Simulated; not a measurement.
# Charge state 0 of C_Si in Si3N4 (P6_3/m), part 2 of 2

How does the lattice of Si3N4 (P6_3/m) respond to C_Si at charge 0, and which states lie at the filling edge? The model is a cell of 126 host atoms with 1 Si taken out and 1 C put in.

Plane-wave PAW DFT, PBEsol; relaxation and single points of a defect supercell.

So far: The structure; Relaxing the atoms, PBEsol.

**3. Single point**

Level of this step: plane-wave PAW DFT, PBEsol; single point of a neutral defect supercell on the structure relaxed with PBEsol; PAW set soft_1.

The relaxed structure is kept and the sampling changed to a 2×2×2 shifted mesh. This run also reports how far each state near the gap is spread.

The sampling is now a 2×2×2 shifted mesh.

Input file q0.point/input.yaml:

```yaml
crystal:
  checkpoint: "../q0.relax.run"
  host: checkpoint
basis:
  ecutwfc: 420
  xc_grid: 2
hamiltonian:
  xc: pbesol
  pseudopotentials: { kind: paw, paw: { folder: soft_1 }, xc_functional: pbe }
kpoints:
  mp_grid: { grid: [2, 2, 2], shift: [0.5, 0.5, 0.5] }
scf:
  occupations: { method: fermi_dirac, width: 0.01 }
  max_iter: 80
output:
  forces: true
  eigenvalues: true
  charged_corrections:
    epsilon: [4.29, 4.29, 4.37]
    static_epsilon: [8.29, 8.29, 8.25]
    defect_position: [0.352834, 0.473222, 0.583333]
  eigenstates: { localisation: true }
  populations: true
  band_densities: [{ bands: [v1, v1] }, { bands: [c1, c1] }]
  write_density: true
  write_potential: true
  volumetric_format: npy
checkpoint:
  read: "../q0.relax.run"
  write: "../q0.point.run"
  compress: false
  write_wavefunctions: false
  write_every: 100000
```

The run is started by

```console
$ dft run input.yaml --threads 8 --pin off --max-ram 22609MiB --backend cpu --events-out ev --progress --plain --runs-dir out
```

Numbers of over 12 decimals in the logs are rounded to 6 here.

Output:

```text
[...]
crystal.checkpoint: the structure is that of <dir>, a `relax` run, at its step 7: its result, under pbesol at a charge of 0 e; 126 atoms read, 0 with a starting moment; crystal.structure_sha256 for this input is
[...]
Crystal: 126 atoms, lattice volume = 1318.628 Å³
Basis set: ecut = 420 eV, 25805 PW (Γ), exchange–correlation on 180×180×120 points (8 copies of the dense FFT grid, shifted against one another)
Bands: 414, of which v1, the nominal top of the filled ones, is band 288 counted from 1 (287 counted from 0)
Symmetry: 1 space group operations
[...]
k-points: 4 of 8 (time reversal used)
[...]
iter 1 solved again at ethr=2.04e-8 eV; its pass at ethr=3.10e-3 eV (dr2=1.17e-4 eV) is discarded
[...]
SCF iter   4: F=-60584.219144 eV  HF=-60584.219144 eV  |F-HF|=1.98e-8  |Δ(HF+E_count)|=   4.09e-8  Δρ=1.04e-6  dr2=2.25e-8  ethr=1.74e-11  ⟨swp⟩=16.2  Hψ=11030  notcnv=0
SCF 1 converged in 4 iterations: F = -60584.219144 eV  dr2 = 2.25e-8
[...]
SCF converged after 4 iterations
Free energy (F): -60584.219144 eV
[...]
Internal energy: -60584.219144 eV  (E = F + TS)
E sigma→0 (E₀):  -60584.219144 eV
Fermi energy:    9.923874 eV
[...]
--- Forces (eV/Å), atoms counted from 1 ---
  atom   1  Si     0.00054549    -0.00151916    -0.00025508
  atom   2  Si     0.00074470     0.00167454    -0.00139347
  [... 41 atoms left out ...]
  atom  44  C     -0.00318678    -0.00750305    -0.00313437
  [... 2 atoms left out ...]
  atom  47  Si     0.00047101     0.00302804    -0.00155409
  [... 4 atoms left out ...]
  atom  52  Si    -0.00045758    -0.00419652    -0.00036448
  [... 3 atoms left out ...]
  atom  56  Si     0.00047545     0.00191708    -0.00089725
  [... 5 atoms left out ...]
  atom  62  N     -0.00152311     0.00190448    -0.00073998
  [... 4 atoms left out ...]
  atom  67  N      0.00213591     0.00087397    -0.00022111
  [... 3 atoms left out ...]
  atom  71  N      0.00064910     0.00085143     0.00232083
  [... 14 atoms left out ...]
  atom  86  Si     0.00071447     0.00160587     0.00151825
  [... 26 atoms left out ...]
  atom 113  N      0.00157826     0.00182340     0.00132805
  [... 13 atoms left out ...]
  max |Σ_I F_I| component: 4.40e-6 eV/Å
--- Band table (eV) ---
[...]
[... further k-points left out ...]
--- Löwdin populations: 126 sites ---
  site symbol       q [e]
     0     Si      2.6475
     1     Si      2.6571
  [... 41 atoms left out ...]
    43      C      3.5720
  [... 2 atoms left out ...]
    46     Si      2.6650
  [... 4 atoms left out ...]
    51     Si      2.6634
  [... 3 atoms left out ...]
    55     Si      2.6633
  [... 5 atoms left out ...]
    61      N      5.6619
  [... 4 atoms left out ...]
    66      N      5.6649
  [... 3 atoms left out ...]
    70      N      5.6675
  [... 14 atoms left out ...]
    85     Si      2.6571
  [... 26 atoms left out ...]
   112      N      5.6674
  [... 13 atoms left out ...]
  spilling = 0.013964 (of n_electrons = 576.000000)
--- Band densities, each state counted as filled ---
  window                                       electrons  max residual (eV)  cut levels
  bands: [v1, v1]                               2.000000             2.1e-9           0
  bands: [c1, c1]                               2.000000             6.4e-5           0
```

It took 2 min on 8 threads of Arm Neoverse V2, shared host; peak memory 9 GiB.

The column dr2 measures how far the density is from self-consistency, as an energy; F and HF (Harris–Foulkes) agree once it is small.

Under PBEsol at a 2×2×2 shifted mesh the largest force component on this structure is 0.01 eV/Å.

States next to the filling edge at the first k-point, on the run's own zero (eigenstates.tsv). The participation number counts the atoms that a state is spread over, of 126; bands count from 0.

```csv
spin,band,energy (eV),occupation,participation,largest share on,share
both,282,7.559,2.00,61.4,N82,0.03
both,283,7.628,2.00,58.3,N113,0.05
both,284,7.718,2.00,28.0,N61,0.06
both,285,7.764,2.00,36.2,N62,0.07
both,286,7.822,2.00,66.7,N71,0.04
both,287,7.872,2.00,38.8,N62,0.10
both,288,11.881,0.00,19.3,C44,0.10
both,289,12.392,0.00,33.9,C44,0.08
both,290,12.543,0.00,101.8,C44,0.02
both,291,12.580,0.00,107.0,Si92,0.02
both,292,12.707,0.00,97.5,C44,0.03
```

Under PBEsol at the first k-point of a 2×2×2 shifted mesh, the highest filled state is spread over 39 of 126 atoms, and the lowest empty one, 4.01 eV above it, is spread over 19 of 126 atoms.

Löwdin populations of the atoms near the centre, and their excess over far atoms of the same element, which can also hold differences between inequivalent host sites (the log counts sites from 0):

```csv
atom,distance from the centre (Å),electrons,excess
C44,0.04,3.572,-
N71,1.52,5.667,-0.235
N113,1.52,5.667,-0.235
N62,1.52,5.662,-0.240
N67,1.57,5.665,-0.237
Si2,2.86,2.657,0.010
Si86,2.86,2.657,0.010
Si52,2.90,2.663,0.016
```

Smooth density of the highest filled band in the ab plane at fractional z = 0.583, through the centre, with atoms of Si and C and N within 0.45 Å of it.

Values in units of 1e-2 Å⁻³, 13 rows by 16 columns, each cell a mean:
```
0.0 0.0 0.0 0.0 0.0 0.0 0.0 0.0 0.0 0.0 0.3 0.1 0.0 0.0 0.0 0.0
0.0 0.0 0.0 0.0 0.0 0.0 0.0 0.0 0.0 0.0 0.0 0.0 0.0 0.0 0.1 0.1
0.0 0.0 0.0 0.4 0.4 0.0 0.0 0.0 0.2 0.4 0.0 0.0 0.0 0.2 0.5 0.0
0.2 0.0 0.0 0.1 0.1 0.0 0.0 0.2 0.6 0.2 0.0 0.0 0.0 0.3 0.1 0.0
0.5 0.0 0.0 0.0 0.0 0.0 0.0 0.0 0.0 0.0 0.0 0.0 0.0 0.0 0.0 0.3
0.0 0.0 0.0 0.0 0.1 0.0 0.0 0.0 0.0 0.0 0.0 0.0 0.0 0.0 0.0 0.0
0.0 0.0 0.0 0.6 0.8 0.0 0.0 0.0 0.2 0.6 0.1 0.0 0.0 0.0 0.1 0.1
0.0 0.0 0.2 0.8 0.1 0.3 0.2 0.0 0.1 0.7 0.1 0.0 0.0 0.5 0.4 0.1
0.0 0.0 0.0 0.0 0.4 3.0 0.2 0.0 0.0 0.0 0.0 0.0 0.0 0.0 0.0 0.0
0.0 0.0 0.0 0.0 0.1 0.1 0.0 0.0 0.0 0.0 0.0 0.0 0.0 0.0 0.0 0.0
0.0 0.0 0.0 0.0 0.1 0.0 0.0 0.0 0.2 0.4 0.0 0.0 0.0 0.0 0.1 0.0
0.0 0.0 0.3 0.8 0.6 0.0 0.0 0.0 0.4 0.2 0.0 0.0 0.0 0.1 0.5 0.2
0.0 0.0 0.3 0.1 0.0 0.0 0.0 0.0 0.1 0.0 0.5 0.2 0.0 0.0 0.1 0.0
```
Columns run along a (13.2 Å), rows up along b (13.2 Å). Atoms in or near the plane, at fractional coordinates: Si at (0.02, 0.81), C at (0.35, 0.47), Si at (0.69, 0.14), Si at (0.20, 0.22), Si at (0.53, 0.88), Si at (0.86, 0.55), Si at (0.12, 0.65), Si at (0.45, 0.32), Si at (0.79, 0.98), N at (0.00, 0.67), N at (0.34, 0.35), N at (0.67, 0.00), N at (0.23, 0.46), N at (0.55, 0.13) and more.

Smooth density of the lowest empty band in the ab plane at fractional z = 0.583, through the centre, with atoms of Si and C and N within 0.45 Å of it.

Values in Å⁻³, 13 rows by 16 columns, each cell a mean:
```
0.00 0.00 0.00 0.00 0.00 0.00 0.00 0.00 0.00 0.00 0.00 0.00 0.00 0.00 0.00 0.00
0.00 0.00 0.00 0.00 0.00 0.00 0.00 0.00 0.00 0.00 0.00 0.00 0.00 0.00 0.00 0.00
0.00 0.00 0.00 0.00 0.00 0.00 0.00 0.00 0.00 0.00 0.00 0.00 0.00 0.00 0.00 0.00
0.00 0.00 0.00 0.00 0.00 0.00 0.00 0.00 0.02 0.00 0.00 0.00 0.00 0.00 0.00 0.00
0.00 0.00 0.00 0.00 0.00 0.00 0.00 0.00 0.01 0.00 0.00 0.00 0.00 0.00 0.00 0.00
0.00 0.00 0.00 0.00 0.00 0.01 0.03 0.00 0.01 0.00 0.00 0.00 0.00 0.00 0.00 0.00
0.00 0.01 0.02 0.01 0.01 0.14 0.13 0.00 0.00 0.00 0.00 0.00 0.00 0.00 0.00 0.00
0.00 0.02 0.02 0.00 0.00 0.01 0.01 0.00 0.00 0.00 0.00 0.00 0.00 0.00 0.00 0.00
0.00 0.00 0.00 0.00 0.00 0.00 0.00 0.00 0.00 0.00 0.00 0.00 0.00 0.00 0.00 0.00
0.00 0.00 0.00 0.00 0.00 0.00 0.00 0.00 0.00 0.00 0.00 0.00 0.00 0.00 0.00 0.00
0.00 0.00 0.00 0.00 0.00 0.00 0.00 0.00 0.00 0.00 0.00 0.00 0.00 0.00 0.00 0.00
0.00 0.00 0.00 0.00 0.00 0.00 0.00 0.00 0.00 0.00 0.00 0.00 0.00 0.00 0.00 0.00
0.00 0.00 0.00 0.00 0.00 0.00 0.00 0.00 0.00 0.00 0.00 0.00 0.00 0.00 0.00 0.00
```
Columns run along a (13.2 Å), rows up along b (13.2 Å). Atoms in or near the plane, at fractional coordinates: Si at (0.02, 0.81), C at (0.35, 0.47), Si at (0.69, 0.14), Si at (0.20, 0.22), Si at (0.53, 0.88), Si at (0.86, 0.55), Si at (0.12, 0.65), Si at (0.45, 0.32), Si at (0.79, 0.98), N at (0.00, 0.67), N at (0.34, 0.35), N at (0.67, 0.00), N at (0.23, 0.46), N at (0.55, 0.13) and more.

Electrostatic potential energy in the ab plane at fractional z = 0.583, through the centre, with atoms of Si and C and N within 0.45 Å of it. With pseudopotentials it is smooth inside the atoms' cores, unlike the true potential.

Values in eV, 13 rows by 16 columns, each cell a mean:
```
 12  11  10  10  12  12  11  10  -4  -7 -16 -11 -18  -7  11  13
 -7  -4  10  12   7   8   9  -9 -17  -9  10   6   5  10   9   9
-16  -5  10 -15 -22  10  10  -2 -19  -8  12  11   9 -10 -28 -15
-17   2  -8  -8   8  13  13   7 -22   0  12  12  10   0   3  -6
-20 -18 -18   4  13  14  13  11   8  11  13  12  12   9   3 -19
  6  -7   4  11  13  11   9  10  12  12  10  10   6 -14 -20   4
 12  10   7 -12 -12 -25 -14  11   8 -18   2  10   0 -17 -12  10
 12  10   4 -17  -3 -23   0   4  -9 -14  11  13  11 -16 -24  10
 13  12  12   9  -4 -32 -14 -17  -7  12  14  13  12   6   8  12
 10  10  -3 -17  -7   5 -12  -9   9  13  13   9   9  10  12  12
  9   7 -18 -14   4  11  10   9   3  -3  -5 -18  -1  12   3   0
 12  11   1 -32  -2  12  10   6 -26 -13 -20 -12   7   4 -31  -2
 13  13   6  -2  10  13  12  12  10   8 -18 -15 -10 -15   6  13
```
Columns run along a (13.2 Å; values clipped at the 3rd and 97th percentile), rows up along b (13.2 Å). Atoms in or near the plane, at fractional coordinates: Si at (0.02, 0.81), C at (0.35, 0.47), Si at (0.69, 0.14), Si at (0.20, 0.22), Si at (0.53, 0.88), Si at (0.86, 0.55), Si at (0.12, 0.65), Si at (0.45, 0.32), Si at (0.79, 0.98), N at (0.00, 0.67), N at (0.34, 0.35), N at (0.67, 0.00), N at (0.23, 0.46), N at (0.55, 0.13) and more.

**4. Summary of results**

```yaml
charge: 0
total_moment: none, the run has no spin polarisation
energy_gained_in_the_first_finished_relaxation_of_this_state_as_set_up: 6.65 eV, from the randomly displaced start
largest_displacement_from_the_ideal_sites: 0.22 Å
neighbours_of_c44: N 1.51, N 1.53, N 1.54, N 1.54, Si 2.86, Si 2.86, Si 2.87 Å
move_of_c44_off_its_site: 0.04 Å
highest_filled_state_at_the_first_k_point: spread over 39 of 126 atoms
lowest_empty_state_at_the_first_k_point: 4.01 eV above it, spread over 19 of 126 atoms
```

**Reading.** At charge 0 the cell relaxes by 6.65 eV from its start (a figure that depends in part on that start) in its first finished relaxation; after the last one (PBEsol) atoms stand up to 0.22 Å from the ideal sites; at the first k-point the highest filled state is spread over 39 of 126 atoms and the lowest empty one lies 4.01 eV above it. place-levels (PBEsol) holds charge 0 at 0 μB, and puts (+1/0) at 0.00 eV (with band filling) and (0/−1) at 3.78 eV above the valence top, with a gap of 4.19 eV. The energy fell by 6.647 eV from the randomly displaced start; against the sites as typed, N113 ends farthest off, by 0.22 Å, once the mean shift is taken out. What this leaves open: the images are only 8.7 Å apart; PBEsol makes the gap too small and tends to spread out bound carriers.

[Logs are printed without paths, hosts, clocks, repeated set-up lines and the standing remarks that a program may print on its own settings, such as how far it seeks lower states.]

[Hosts, paths, dates, database ids (printed as entryN), source tags and the programs' standing remarks are cut or masked in the printed files.]

[A defect's name tells the site on which it was built; relaxed atoms can leave that site.]

[For some hosts the program warned that the k-mesh of the response run may be too coarse for force constants and the static dielectric constant; such warnings are not shown here.]
